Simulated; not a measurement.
# From HSE06 to G0W0: AlAs (F-43m)

Wanted: the fundamental gap of AlAs (F-43m) with a many-body correction, and what it costs.

Main program and level: unnamed code; HSE06, then G0W0 on it, plane waves, PAW.

**The experiments to reproduce.**

- Gap 3.018 eV: lowest direct gap at Gamma; earlier measurement quoted from literature, technique not stated; 300 K; bulk crystal (pure AlAs, literature value used as model input) (quoted in “Simultaneous Measurement of Mid-Infrared Refractive Indices in Thin-Film Heterostructures: Methodology and Results for GaAs/AlGaAs”, 2023, arxiv:2301.08293).

This is a report of a sequence of runs, with most program output left out.

In doubt: masses and optical values from hybrid runs of this build are listed as unsure (step 3), which bears on the screening that GW takes from such a start.

## 1. Starting point

Symmetry: F-43m, No. 216, cubic system. The conventional cell has a = 5.661 Å, b = 5.661 Å, c = 5.661 Å, α = 90.00°, β = 90.00°, γ = 90.00°. Nearest to Al lie 4 As at 2.45 Å. Nearest to As lie 4 Al at 2.45 Å. Farther neighbours are not listed.

The cell and positions come from the Crystallography Open Database and are kept as given unless a step says otherwise.

## 2. The starting point: HSE06

HSE06 mixes in a quarter of exact exchange at short range. Exchange couples all pairs of k points, which makes a full band path dear, so levels are read on the mesh and at chosen points.

This step: DFT, HSE06, plane waves, PAW; PAW set soft_1.

File input.yaml:

```yaml
crystal:
  lattice:
    - [0.0, 2.8304, 2.8304]
    - [2.8304, 0.0, 2.8304]
    - [2.8304, 2.8304, 0.0]
  atoms:
    - { symbol: Al, position: [0.0, 0.0, 0.0] }
    - { symbol: As, position: [0.25, 0.25, 0.25] }
kpoints:
  mp_grid: { grid: [4, 4, 4] }
  band_path:
    path:
      - [0.0, 0.0, 0.0]
      - [-0.5, -0.5, 0.0]
      - [-0.375, -0.375, 0.25]
      - [-0.375, 0.0, 0.375]
      - [0.0, 0.0, 0.5]
      - [-0.5, -0.25, 0.25]
    npoints: 1
hamiltonian:
  xc: hse06
  pseudopotentials: { kind: paw, paw: { folder: soft_1 } }
scf:
  occupations: { method: fixed }
  n_extra_bands: 4
output:
  eigenvalues: true
  write_density: true
  write_potential: true
  elf: true
  volumetric_format: npy
```

On the command line:

```
$ dft run input.yaml --threads 3 --pin off --max-ram 92160MiB --backend cuda --events-out ev --progress --plain --runs-dir out --devices 1 --max-vram 13GiB
```

Wall time 9.5 s (1 × NVIDIA H100 80GB HBM3 (shared by 6 runs) with 3 threads of AMD EPYC 7R13 (Zen 3), shared host); peak memory 1 GiB.

Numbers from this step:

| Property | Result |
| --- | --- |
| gap | 2.091 eV |
| valence top at | Γ |
| conduction bottom at | X |
| least direct gap | 2.990 eV |
| exact-exchange fraction | 0.25 |

The gap is indirect, with the least direct gap 0.90 eV higher.

ELF in the ac plane of a cell with a along [110], b along [-110] and c along [001] of the cube at fractional y = 0.000, with atoms of Al and As within 0.2 Å of it. It is the smooth field of the valence electrons, not physical close to the nuclei.

Ten even steps from '0' (0.01) to '9' (0.92), each cell a mean:
```
1389877896113898778961
2799766899427997668994
4898523799548985237995
3686201577436862015774
1366422565213664225652
0146656653001466566530
0025677631000256776310
0002455310000024553100
0000121000000001210000
0000000000000000000000
1100000001111000000011
3210000012332100000123
3221000012332210000123
0122222221001222222210
3046655652130466556521
```
Columns run along a (8.0 Å), rows up along c (5.7 Å), edges of the conventional cell, whose origin can differ from the input's. Atoms in or near the plane, at fractional coordinates: Al at (0.50, 0.00), Al at (0.00, 0.00), As at (0.75, 0.75), As at (0.25, 0.75).

Valence density in the ac plane of a cell with a along [110], b along [-110] and c along [001] of the cube at fractional y = 0.000, with atoms of Al and As within 0.2 Å of it. It is the smooth field of the valence electrons, not physical close to the nuclei.

Ten steps, logarithmic in the rise over the least value, from '0' (0 e/Å³) to '9' (36 e/Å³), each cell a mean:
```
0011111110000111111100
0111232211001112322110
0112576311001125763110
0012798411000127984110
0012576310000125763100
0001232100000012321000
0000111000000001110000
0000000000000000000000
0000000000000000000000
0000000000000000000000
0000000000000000000000
0000000000000000000000
0000000000000000000000
0000000000000000000000
0000000000000000000000
```
Columns run along a (8.0 Å), rows up along c (5.7 Å), edges of the conventional cell, whose origin can differ from the input's. Atoms in or near the plane, at fractional coordinates: Al at (0.50, 0.00), Al at (0.00, 0.00), As at (0.75, 0.75), As at (0.25, 0.75).

## 3. One-shot GW

G0W0 replaces the xc potential by the self-energy, built once from these orbitals. Only a window of levels is corrected, while the sums run over the empty bands that the input names. This step takes PAW set soft_1 files.

This step: G0W0 on HSE06, plane waves, PAW; PAW set soft_1.

input.yaml, the sections that differ from step 2:

```yaml
kpoints:
  mp_grid: { grid: [6, 6, 6] }
scf:
  occupations: { method: fixed }
gw:
  n_empty_bands: 135
  ecut_chi: 120
  qp_bands: [v2, c2]
  qp_kpoints: band_edges
  screening: { model: contour_deformation }
# crystal, hamiltonian: as in step 2
# output: removed
```

The job ended after 36 s (1 × NVIDIA H100 80GB HBM3 (shared by 6 runs) with 3 threads; peak memory 1.3 GiB).

Numbers from this step:

| Item | Value |
| --- | --- |
| bands summed | 144 |
| RPA ε∞ on this mesh (eigenvalues) | 7.545, 7.545, 7.545 |
| plane waves in the screening matrix | 137 |
| q-points in the mesh | 216 |
| G0W0 gap on the mesh | 2.374 eV |
| k of the valence top | 0, 0, 0 |
| k of the conduction bottom | 0, -0.5, -0.5 |
| starting gap on the mesh | 2.080 eV |
| Z at the valence top | 0.7937 |
| Z at the conduction bottom | 0.8110 |
| least direct G0W0 gap on the computed points | 3.458 eV |

The gap on the mesh goes from 2.08 eV to 2.37 eV, a correction of +0.29 eV. Between the two edge states, bare exchange in place of the xc potential would open the gap by 4.93 eV, and correlation takes back 4.63 eV.

Limits: finite bands, cutoff and mesh; no spin-orbit coupling. v1 is the top filled band, c1 the lowest empty one. Levels before and after the correction, in eV, zero at the valence-band top of each column:

|  | conduction bottom | valence top |
| --- | --- | --- |
| HSE06 | 2.08 | 0.00 |
| G0W0 | 2.37 | 0.00 |

```csv
,level,occupation,energy (eV)
HSE06,Γ v2-v1,2,0.000
HSE06,Γ c1,0,2.955
HSE06,Γ c2,0,5.161
HSE06,(0 -0.5 -0.5) v2-v1,2,-2.374
HSE06,(0 -0.5 -0.5) c1,0,2.080
HSE06,(0 -0.5 -0.5) c2,0,2.994
G0W0,Γ v2-v1,2,0.000
G0W0,Γ c1,0,3.458
G0W0,Γ c2,0,5.527
G0W0,(0 -0.5 -0.5) v2-v1,2,-2.348
G0W0,(0 -0.5 -0.5) c1,0,2.374
G0W0,(0 -0.5 -0.5) c2,0,3.345
```

Mean over the mesh in bins of 0.25 1/Å. Static inverse dielectric function, diagonal against length of q+G:

```
length of q+G (Å⁻¹)  static inverse dielectric function, diagonal
               0.34                                         0.189
               0.58                                         0.243
               0.79                                         0.303
               1.03                                         0.379
               1.27                                         0.448
               1.50                                         0.517
               1.76                                         0.586
               2.00                                         0.650
               2.26                                         0.708
               2.50                                         0.754
               2.74                                         0.791
               2.99                                         0.826
               3.25                                         0.857
               3.50                                         0.883
               3.74                                         0.907
               4.00                                         0.926
               4.25                                         0.942
               4.50                                         0.954
               4.75                                         0.964
               5.00                                         0.972
               5.26                                         0.979
               5.50                                         0.984
```

How the two edges are built up, in eV (the quasiparticle level is the starting level plus Σx plus Σc less Vxc):

```csv
run,edge,start,Σx,Σc,Vxc,Z,QP
G0W0,valence top,5.67,-15.79,1.12,-14.33,0.79,5.33
G0W0,conduction bottom,7.75,-5.35,-3.52,-8.82,0.81,7.70
```

For a hybrid start, Vxc holds its share of exact exchange.

## 4. Summary of results

* HSE06 gap: 2.09 eV, indirect
* G0W0 gap on the mesh: 2.37 eV, from k = Γ to k = (0.000, -0.500, -0.500)
* GW settings: 6×6×6 mesh, 135 empty bands, screening to 120 eV, PAW set soft_1 files
* known limits: not at the basis limit; no spin-orbit coupling

In words: The correction moves the gap on the mesh from 2.08 eV to 2.37 eV (+0.29 eV): the valence edge shifts by −0.34 eV and the conduction edge by −0.05 eV on the run's own scale. Z is 0.79 and 0.81 at the edges, as usual for well-defined quasiparticles. The GW step took 36 s, about 3.8 times the 9.5 s of the HSE06 step. Bands and cutoff are finite, so the gap is not at the basis limit. The miss can reach some tenths of an eV and take either sign; the mesh is an error of its own. Against experiment, by G0W0@HSE06: the direct gap of 3.46 eV lies +0.44 eV from the measured 3.018 eV (direct, 300 K, quoted 2023). An exciton line or allowed optical edge lies below the quasiparticle gap by the binding energy; a forbidden edge can push the onset above it. The calculation has static nuclei and no excitons; a measured gap holds zero-point and thermal motion, which mostly lowers it. The many-body steps are scalar-relativistic: spin-orbit coupling is not in them.

[Paths, hosts, dates, memory and timing lines, banners, echoed tables and standing remarks are left out of the program output.]

[Logs are printed without paths, hosts, clocks, repeated set-up lines and the standing remarks that a program may print on its own settings, such as how far it seeks lower states.]

[Runs of the session that timed out or met a known fault of the program may be left out.]

[Cells called generated may have been cut or substituted from an entry of the Crystallography Open Database or the Materials Project.]

[Hosts, paths, dates, database ids (printed as entryN), source tags and the programs' standing remarks are cut or masked in the printed files.]
